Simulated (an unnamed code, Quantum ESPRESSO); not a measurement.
## TaC (Fm-3m): electron–phonon coupling with Quantum ESPRESSO

What λ does ph.x give for TaC (Fm-3m), and how does it hang on the broadening?

Program: the unnamed code and Quantum ESPRESSO 7.5. Level of theory: DFT PBE, scalar-relativistic, plane waves, PAW, in the first sound run; inputs show where later runs differ. Results are calculated unless marked as measured.

This is a report of a sequence of runs, with most program output left out.

### Step 1. Set-up

Symmetry: Fm-3m, No. 225, cubic system. Conventional cell: a = 4.446 Å, b = 4.446 Å, c = 4.446 Å, α = 90.00°, β = 90.00°, γ = 90.00°. Nearest to Ta lie 6 C at 2.22 Å. Nearest to C lie 6 Ta at 2.22 Å. Farther neighbours are not listed.

### Step 2. Relaxation

Lattice constant and positions set the bands and the force constants, so the cell is relaxed first.

Contents of input.yaml:

```yaml
crystal:
  lattice:
    - [0.0, 2.223, 2.223]
    - [2.223, 0.0, 2.223]
    - [2.223, 2.223, 0.0]
  atoms:
    - { symbol: Ta, position: [0.0, 0.0, 0.0] }
    - { symbol: C, position: [0.5, 0.5, 0.5] }
kpoints:
  mp_grid: { grid: [12, 12, 12] }
hamiltonian:
  xc: pbe
scf:
  occupations: { method: gaussian, width: 0.1 }
output:
  forces: true
  stress: true
  eigenvalues: true
relax:
  adjacent_minimum: "off"
  f_tol: 0.005
  max_steps: 80
  cell: { stress_tol: 0.05 }
```

The run is started by

```
> dft run input.yaml --threads 4 --pin off --max-ram 8192MiB --backend cpu --events-out ev --progress --plain --runs-dir out
```

Run time: 4.3 s. Hardware: 4 threads of Arm Neoverse V1, shared host; peak memory 0.31 GiB; 9.7 s of CPU time.

The steps of the relaxation:

| step | energy less that of the first step (eV) | largest force component (eV/Å) | pressure (GPa) | volume (Å³) |
| --- | --- | --- | --- | --- |
| 1 | 0.0000 | 0.0000 | 6.79 | 21.97 |
| 2 | -0.0051 | 0.0000 | -3.55 | 22.66 |
| 3 | -0.0083 | 0.0000 | -0.11 | 22.42 |
| 4 | -0.0084 | 0.0000 | 0.00 | 22.41 |
| 5 | -0.0093 | 0.0000 | 0.05 | 22.41 |

The log counts 1 steps on a newly chosen plane-wave basis, not all of them marked here; energy and pressure can jump at such steps.

| conventional cell, symmetrised | before | after | change |
| --- | --- | --- | --- |
| a (Å) | 4.446 | 4.476 | +0.7 % |
| b (Å) | 4.446 | 4.476 | +0.7 % |
| c (Å) | 4.446 | 4.476 | +0.7 % |
| volume (Å³/atom) | 10.99 | 11.21 | +2.0 % |

The relaxed structure:

```xyz
2
Lattice="0.0000 2.2378 2.2378 2.2378 0.0000 2.2378 2.2378 2.2378 0.0000" Properties=species:S:1:pos:R:3 pbc="T T T"
Ta    0.0000    0.0000    0.0000
C     2.2378    2.2378    2.2378
```

Numbers from this step:

- pressure: 0.04758 GPa
- volume per atom: 11.21 Å³
- metallic on mesh: yes
- gap on the k-mesh: 0 eV

The largest force is now zero by symmetry and the largest stress component 0.048 GPa.

### Step 3. Ground state with pw.x

ph.x needs a tightly converged ground state on the same k mesh; the cell is that of the step before.

This step: DFT PBE, scalar-relativistic, plane waves, GBRV ultrasoft pseudopotentials (Quantum ESPRESSO 7.5).

Contents of pw.in:

```
 &control
    calculation='scf',
    prefix='x',
    outdir='./tmp',
    pseudo_dir='./pseudo',
    tprnfor=.true.,
    tstress=.true.,
 /
 &system
    ibrav=0,
    nat=2,
    ntyp=2,
    ecutwfc=52.0,
    ecutrho=416.0,
    occupations='smearing',
    smearing='fd',
    degauss=0.00734986,
    nbnd=18,
 /
 &electrons
    conv_thr=1.0d-11,
    mixing_beta=0.5,
 /
ATOMIC_SPECIES
 Ta    180.9479  Ta.upf
 C      12.0110  C.upf
CELL_PARAMETERS angstrom
     0.000000000    2.237815973    2.237815973
     2.237815973    0.000000000    2.237815973
     2.237815973    2.237815973    0.000000000
ATOMIC_POSITIONS crystal
 Ta     0.000000000   0.000000000   0.000000000
 C      0.500000000   0.500000000   0.500000000
K_POINTS automatic
 12 12 12 0 0 0
```

The run is started by

```
> OMP_NUM_THREADS=1 mpirun -n 4 pw.x -nk 4 -in pw.in > pw.x.log
```

This step gave:

* pressure: -0.02500 GPa

With these potentials, mesh and smearing the cell is at -0.025 GPa.

### Step 4. Second program, linear response: Fermi–Dirac smearing of 0.1 eV

ph.x gives each mode's frequency and linewidth; λ of a mode follows from Gaussian double-delta sums over the k mesh, here at four widths.

Contents of ph.in:

```
phonons and couplings
 &inputph
    prefix='x',
    outdir='./tmp',
    tr2_ph=1.0d-15,
    fildyn='x.dyn',
    fildvscf='dvscf',
    ldisp=.true.,
    nq1=3,
    nq2=3,
    nq3=3,
    electron_phonon='simple',
    el_ph_ngauss=0,
    el_ph_sigma=0.00734986,
    el_ph_nsigma=4,
    alpha_mix(1)=0.5,
    amass(1)=180.9479,
    amass(2)=12.011,
 /
```

The run is started by

```
> OMP_NUM_THREADS=1 mpirun -n 4 ph.x -nk 4 -in ph.in > ph.x.log
```

This step gave:

| Quantity | Value |
| --- | --- |
| highest frequency, solved or plainly interpolated | 644.3 cm⁻¹ |
| omega log against width | 20.61, 20.38, 20.12, 20.12 meV, at widths 0.1 to 0.4 eV |

As ph.x prints them, no sum rule imposed; at the zone centre the sum is no linewidth. Double-delta sums:

| q1 | q2 | q3 | star | mode | omega (meV) | lambda_q, sigma 0.1 eV | lambda_q, sigma 0.2 eV | lambda_q, sigma 0.3 eV | lambda_q, sigma 0.4 eV | half width at sigma 0.2 (meV) |
| --- | --- | --- | --- | --- | --- | --- | --- | --- | --- | --- |
| 0 | 0 | 0 | 1 | 1 | 0.5515 | 0 | 0 | 0 | 0 | 0 |
| 0 | 0 | 0 | 1 | 2 | 0.5515 | 0 | 0 | 0 | 0 | 0 |
| 0 | 0 | 0 | 1 | 3 | 0.5515 | 0 | 0 | 0 | 0 | 0 |
| 0 | 0 | 0 | 1 | 4 | 67.5 | 0 | 0 | 6.00e-4 | 0.0045 | 0 |
| 0 | 0 | 0 | 1 | 5 | 67.5 | 0 | 0 | 6.00e-4 | 0.0045 | 0 |
| 0 | 0 | 0 | 1 | 6 | 67.5 | 0 | 0 | 6.00e-4 | 0.0045 | 0 |
| 0 | 0 | 0.3333 | 8 | 1 | 12.97 | 1.051 | 0.528 | 0.3397 | 0.2493 | 0.1109 |
| 0 | 0 | 0.3333 | 8 | 2 | 12.97 | 1.051 | 0.528 | 0.3397 | 0.2493 | 0.1109 |
| 0 | 0 | 0.3333 | 8 | 3 | 20.55 | 2.232 | 0.9241 | 0.5203 | 0.3439 | 0.4873 |
| 0 | 0 | 0.3333 | 8 | 4 | 73.65 | 0.3034 | 0.155 | 0.1017 | 0.0756 | 1.05 |
| 0 | 0 | 0.3333 | 8 | 5 | 73.65 | 0.3034 | 0.155 | 0.1017 | 0.0756 | 1.05 |
| 0 | 0 | 0.3333 | 8 | 6 | 79.89 | 0.5867 | 0.2354 | 0.1313 | 0.0859 | 1.875 |
| 0 | 0.3333 | 0.3333 | 6 | 1 | 12.99 | 8.516 | 3.906 | 2.473 | 1.679 | 0.8226 |
| 0 | 0.3333 | 0.3333 | 6 | 2 | 16.84 | 0.0623 | 0.0438 | 0.0404 | 0.0412 | 0.01551 |
| 0 | 0.3333 | 0.3333 | 6 | 3 | 16.84 | 0.0623 | 0.0438 | 0.0404 | 0.0412 | 0.01551 |
| 0 | 0.3333 | 0.3333 | 6 | 4 | 69.05 | 0.5126 | 0.2034 | 0.1172 | 0.0787 | 1.21 |
| 0 | 0.3333 | 0.3333 | 6 | 5 | 69.05 | 0.5126 | 0.2034 | 0.1172 | 0.0787 | 1.21 |
| 0 | 0.3333 | 0.3333 | 6 | 6 | 74.97 | 0.928 | 0.4375 | 0.2753 | 0.188 | 3.069 |
| 0 | 0.3333 | -0.3333 | 12 | 1 | 13.7 | 1.908 | 0.8771 | 0.5817 | 0.4196 | 0.2055 |
| 0 | 0.3333 | -0.3333 | 12 | 2 | 16.91 | 2.738 | 1.279 | 0.8462 | 0.6117 | 0.4565 |
| 0 | 0.3333 | -0.3333 | 12 | 3 | 20.14 | 0.0831 | 0.0339 | 0.0208 | 0.0158 | 0.01712 |
| 0 | 0.3333 | -0.3333 | 12 | 4 | 70.82 | 0.466 | 0.2034 | 0.1182 | 0.0802 | 1.273 |
| 0 | 0.3333 | -0.3333 | 12 | 5 | 76.04 | 0.2719 | 0.1348 | 0.0868 | 0.0662 | 0.9726 |
| 0 | 0.3333 | -0.3333 | 12 | 6 | 76.54 | 0.5784 | 0.2607 | 0.168 | 0.1229 | 1.906 |

Mean over the q mesh without its centre; few wavevectors enter, so none of the widths can be taken as converged. The coupling constant λ, lambda by Gaussian width:

| Gaussian width (eV) | coupling constant λ, lambda |
| --- | --- |
| 0.100 | 6.93 |
| 0.200 | 3.18 |
| 0.300 | 2.02 |
| 0.400 | 1.43 |

λ runs from 6.93 at 0.1 eV to 1.43 at 0.4 eV.

### Step 5. Matrix elements on the k mesh: PseudoDojo files, cutoff 1115.67 eV, Fermi–Dirac smearing of 0.1 eV

The exported deformation potentials allow the same Gaussian double-delta sums that other programs print.

This step: DFT PBE, scalar-relativistic, plane waves, PseudoDojo norm-conserving pseudopotentials (unnamed code).

Contents of input.yaml:

```yaml
crystal:
  lattice:
    - [0.0, 2.2378159728, 2.2378159728]
    - [2.2378159728, 0.0, 2.2378159728]
    - [2.2378159728, 2.2378159728, 0.0]
  atoms:
    - { symbol: Ta, position: [0.0, 0.0, 0.0] }
    - { symbol: C, position: [0.5, 0.5, 0.5] }
kpoints:
  mp_grid: { grid: [8, 8, 8] }
hamiltonian:
  xc: pbe
  pseudopotentials: { kind: nc, accuracy: standard }
scf:
  occupations: { method: fermi_dirac, width: 0.1 }
  n_extra_bands: 14
output:
  eigenvalues: true
basis:
  ecutwfc: 1115.667
phonons:
  method: dfpt
  qmesh: [2, 2, 2]
  temperatures: { t_max: 1000, t_step: 50 }
  qpath:
    path:
      - [[0.0, 0.0, 0.0], [0.5, 0.0, 0.5], [0.625, 0.25, 0.625]]
      - [[0.375, 0.375, 0.75], [0.0, 0.0, 0.0], [0.5, 0.5, 0.5], [0.5, 0.25, 0.75], [0.5, 0.0, 0.5]]
    npoints: 10
  electron_phonon_deformation_potentials: { window_half_width: 2.5 }
```

The run is started by

```
> dft run input.yaml --threads 4 --pin off --max-ram 8192MiB --backend cpu --events-out ev --progress --plain --runs-dir out
```

Run time: 30 s. Hardware: 4 threads; peak memory 1.8 GiB; 1.7 min of CPU time.

This step gave:

- zero point energy: 0.1353 eV/cell
- share of imaginary modes in the plain interpolation between solved wavevectors: 0
- highest frequency, solved or plainly interpolated: 674.2 cm⁻¹
- Debye temperature (second moment): 813 K

Allen's double-delta sum on the run's k mesh, delta = exp(-(x/sigma)^2)/(sigma sqrt(pi)); at the zone centre the sum is no linewidth. Double-delta sums:

| q1 | q2 | q3 | star | mode | omega (meV) | lambda_q, sigma 0.05 eV | lambda_q, sigma 0.1 eV | lambda_q, sigma 0.2 eV | lambda_q, sigma 0.3 eV | lambda_q, sigma 0.4 eV | half width at sigma 0.2 (meV) | <D²> at sigma 0.2 ((eV/Å)²) | nesting at sigma 0.2 (1/eV²) |
| --- | --- | --- | --- | --- | --- | --- | --- | --- | --- | --- | --- | --- | --- |
| 0 | 0 | 0 | 1 | 1 | -4.85e-7 | - | - | - | - | - | 2.71e-10 | 8.53e-9 | 0.4663 |
| 0 | 0 | 0 | 1 | 2 | 3.44e-7 | - | - | - | - | - | 2.71e-10 | 8.53e-9 | 0.4663 |
| 0 | 0 | 0 | 1 | 3 | 1.08e-6 | - | - | - | - | - | 2.71e-10 | 8.53e-9 | 0.4663 |
| 0 | 0 | 0 | 1 | 4 | 67.17 | 1.17e-29 | 1.42e-26 | 6.07e-8 | 3.20e-4 | 0.004298 | 3.00e-7 | 9.46e-6 | 0.4663 |
| 0 | 0 | 0 | 1 | 5 | 67.17 | 1.17e-29 | 1.42e-26 | 6.07e-8 | 3.20e-4 | 0.004298 | 3.00e-7 | 9.46e-6 | 0.4663 |
| 0 | 0 | 0 | 1 | 6 | 67.17 | 1.17e-29 | 1.42e-26 | 6.07e-8 | 3.20e-4 | 0.004298 | 3.00e-7 | 9.46e-6 | 0.4663 |
| 0 | 0 | -0.5 | 4 | 1 | 10.49 | 0.2554 | 1.321 | 1.132 | 0.8769 | 0.7901 | 0.1366 | 10.05 | 0.1997 |
| 0 | 0 | -0.5 | 4 | 2 | 10.49 | 0.2554 | 1.321 | 1.132 | 0.8769 | 0.7901 | 0.1366 | 10.05 | 0.1997 |
| 0 | 0 | -0.5 | 4 | 3 | 18.06 | 0.4261 | 2.038 | 1.572 | 1.169 | 1.047 | 0.5624 | 41.37 | 0.1997 |
| 0 | 0 | -0.5 | 4 | 4 | 76.14 | 0.02051 | 0.09795 | 0.07556 | 0.0563 | 0.04885 | 0.4803 | 35.33 | 0.1997 |
| 0 | 0 | -0.5 | 4 | 5 | 76.14 | 0.02051 | 0.09795 | 0.07556 | 0.0563 | 0.04885 | 0.4803 | 35.33 | 0.1997 |
| 0 | 0 | -0.5 | 4 | 6 | 83.6 | 0.04422 | 0.2038 | 0.1478 | 0.1059 | 0.09175 | 1.132 | 83.29 | 0.1997 |
| 0 | -0.5 | -0.5 | 3 | 1 | 18.17 | 0.04547 | 0.03951 | 0.048 | 0.04775 | 0.05449 | 0.01737 | 1.51 | 0.169 |
| 0 | -0.5 | -0.5 | 3 | 2 | 18.17 | 0.04547 | 0.03951 | 0.048 | 0.04775 | 0.05449 | 0.01737 | 1.51 | 0.169 |
| 0 | -0.5 | -0.5 | 3 | 3 | 21.06 | 2.70e-6 | 0.004562 | 0.03125 | 0.05619 | 0.05314 | 0.0152 | 1.321 | 0.169 |
| 0 | -0.5 | -0.5 | 3 | 4 | 71.6 | 0.004379 | 0.01803 | 0.0327 | 0.03244 | 0.03181 | 0.1838 | 15.98 | 0.169 |
| 0 | -0.5 | -0.5 | 3 | 5 | 71.6 | 0.004379 | 0.01803 | 0.0327 | 0.03244 | 0.03181 | 0.1838 | 15.98 | 0.169 |
| 0 | -0.5 | -0.5 | 3 | 6 | 76.03 | 2.52e-6 | 0.004265 | 0.01904 | 0.02339 | 0.02404 | 0.1207 | 10.49 | 0.169 |

Mean over the q mesh without its centre; few wavevectors enter, so none of the widths can be taken as converged. The coupling constant λ, lambda by Gaussian width:

| Gaussian width (eV) | coupling constant λ, lambda |
| --- | --- |
| 0.050 | 0.627 |
| 0.100 | 2.96 |
| 0.200 | 2.45 |
| 0.300 | 1.90 |
| 0.400 | 1.72 |

Among the solved wavevectors the lowest mode, translations apart, is 84.6 cm⁻¹, so these are real on this k mesh.

### Step 6. Second program, ground state

This step: DFT PBE, scalar-relativistic, plane waves, PseudoDojo norm-conserving pseudopotentials (Quantum ESPRESSO 7.5).

Edit pw.in of step 3 so:

```diff
@@ -12,4 +12,4 @@
     ntyp=2,
-    ecutwfc=52.0,
-    ecutrho=416.0,
+    ecutwfc=82.0,
+    ecutrho=328.0,
     occupations='smearing',
@@ -34,2 +34,2 @@
 K_POINTS automatic
- 12 12 12 0 0 0
+ 8 8 8 0 0 0
```

The run is started by

```
> OMP_NUM_THREADS=1 mpirun -n 4 pw.x -nk 4 -in pw.in > pw.x.log
```

Numbers from this step:

| Property | Result |
| --- | --- |
| pressure | -0.133 GPa |

With these potentials, mesh and smearing the cell is at -0.13 GPa.

### Step 7. Phonons and couplings with ph.x: Fermi–Dirac smearing of 0.1 eV

Edit ph.in of step 4 so:

```diff
@@ -8,5 +8,5 @@
     ldisp=.true.,
-    nq1=3,
-    nq2=3,
-    nq3=3,
+    nq1=2,
+    nq2=2,
+    nq3=2,
     electron_phonon='simple',
```

The run is started by

```
> OMP_NUM_THREADS=1 mpirun -n 4 ph.x -nk 4 -in ph.in > ph.x.log
```

Numbers from this step:

```yaml
omega_log_against_width: 15.48, 15.37, 15.4, 15.4 meV, at widths 0.1 to 0.4 eV
```

As ph.x prints them, no sum rule imposed; at the zone centre the sum is no linewidth. Double-delta sums:

| q1 | q2 | q3 | star | mode | omega (meV) | lambda_q, sigma 0.1 eV | lambda_q, sigma 0.2 eV | lambda_q, sigma 0.3 eV | lambda_q, sigma 0.4 eV | half width at sigma 0.2 (meV) |
| --- | --- | --- | --- | --- | --- | --- | --- | --- | --- | --- |
| 0 | 0 | 0 | 1 | 1 | 0.4535 | 0 | 0 | 0 | 0 | 0 |
| 0 | 0 | 0 | 1 | 2 | 0.4535 | 0 | 0 | 0 | 0 | 0 |
| 0 | 0 | 0 | 1 | 3 | 0.4535 | 0 | 0 | 0 | 0 | 0 |
| 0 | 0 | 0 | 1 | 4 | 67.17 | 0 | 0 | 3.00e-4 | 0.0043 | 0 |
| 0 | 0 | 0 | 1 | 5 | 67.17 | 0 | 0 | 3.00e-4 | 0.0043 | 0 |
| 0 | 0 | 0 | 1 | 6 | 67.17 | 0 | 0 | 3.00e-4 | 0.0043 | 0 |
| 0 | 0 | 0.5 | 4 | 1 | 10.49 | 1.32 | 1.132 | 0.8765 | 0.7897 | 0.1366 |
| 0 | 0 | 0.5 | 4 | 2 | 10.49 | 1.32 | 1.132 | 0.8765 | 0.7897 | 0.1366 |
| 0 | 0 | 0.5 | 4 | 3 | 18.06 | 2.038 | 1.572 | 1.169 | 1.047 | 0.5624 |
| 0 | 0 | 0.5 | 4 | 4 | 76.14 | 0.098 | 0.0756 | 0.0563 | 0.0488 | 0.4804 |
| 0 | 0 | 0.5 | 4 | 5 | 76.14 | 0.098 | 0.0756 | 0.0563 | 0.0488 | 0.4804 |
| 0 | 0 | 0.5 | 4 | 6 | 83.6 | 0.2038 | 0.1478 | 0.1059 | 0.0917 | 1.132 |
| 0 | 0.5 | 0.5 | 3 | 1 | 18.17 | 0.0395 | 0.048 | 0.0477 | 0.0545 | 0.01737 |
| 0 | 0.5 | 0.5 | 3 | 2 | 18.17 | 0.0395 | 0.048 | 0.0477 | 0.0545 | 0.01737 |
| 0 | 0.5 | 0.5 | 3 | 3 | 21.06 | 0.0046 | 0.0312 | 0.0562 | 0.0531 | 0.01518 |
| 0 | 0.5 | 0.5 | 3 | 4 | 71.61 | 0.018 | 0.0327 | 0.0324 | 0.0318 | 0.1838 |
| 0 | 0.5 | 0.5 | 3 | 5 | 71.61 | 0.018 | 0.0327 | 0.0324 | 0.0318 | 0.1838 |
| 0 | 0.5 | 0.5 | 3 | 6 | 76.03 | 0.0043 | 0.019 | 0.0234 | 0.024 | 0.1207 |

Mean over the q mesh without its centre; few wavevectors enter, so none of the widths can be taken as converged. The coupling constant λ, lambda by Gaussian width:

| Gaussian width (eV) | coupling constant λ, lambda |
| --- | --- |
| 0.100 | 2.96 |
| 0.200 | 2.45 |
| 0.300 | 1.90 |
| 0.400 | 1.72 |

λ runs from 2.96 at 0.1 eV to 1.72 at 0.4 eV.

### Step 8. What came out

| Quantity | Value |
| --- | --- |
| phonon run of the rows without a label of their own | PBE, q 2×2×2, k 8×8×8 |
| coupling λ by Gaussian sums at 0.2 eV, Quantum ESPRESSO, GBRV, cutoff 707 eV, q 3×3×3, k 12×12×12 | 3.18 |
| coupling λ by Gaussian sums at 0.2 eV, the unnamed code, PseudoDojo, cutoff 1116 eV, q 2×2×2, k 8×8×8 | 2.45 |
| coupling λ by Gaussian sums at 0.2 eV, Quantum ESPRESSO, PseudoDojo, cutoff 1116 eV, q 2×2×2, k 8×8×8 | 2.45 |

**Reading.** Under gradient-corrected functionals ph.x can misplace modes where the density is low; no frozen-phonon run checks these frequencies. With the same potentials, cutoff and meshes the two programs' mean λ differ by under 0.1 % over the four widths. In the last run that gave them, λ from the Gaussian sums still varies by a factor of 1.7 between widths of 0.1 and 0.4 eV; these sums hold few wavevectors and leave out the zone centre. Spin–orbit coupling, left out here, matters for Ta.

[Logs are printed without paths, hosts, clocks, repeated set-up lines and the standing remarks that a program may print on its own settings, such as how far it seeks lower states.]

[Hosts, paths, dates, database ids (printed as entryN), source tags and the programs' standing remarks are cut or masked in the printed files.]
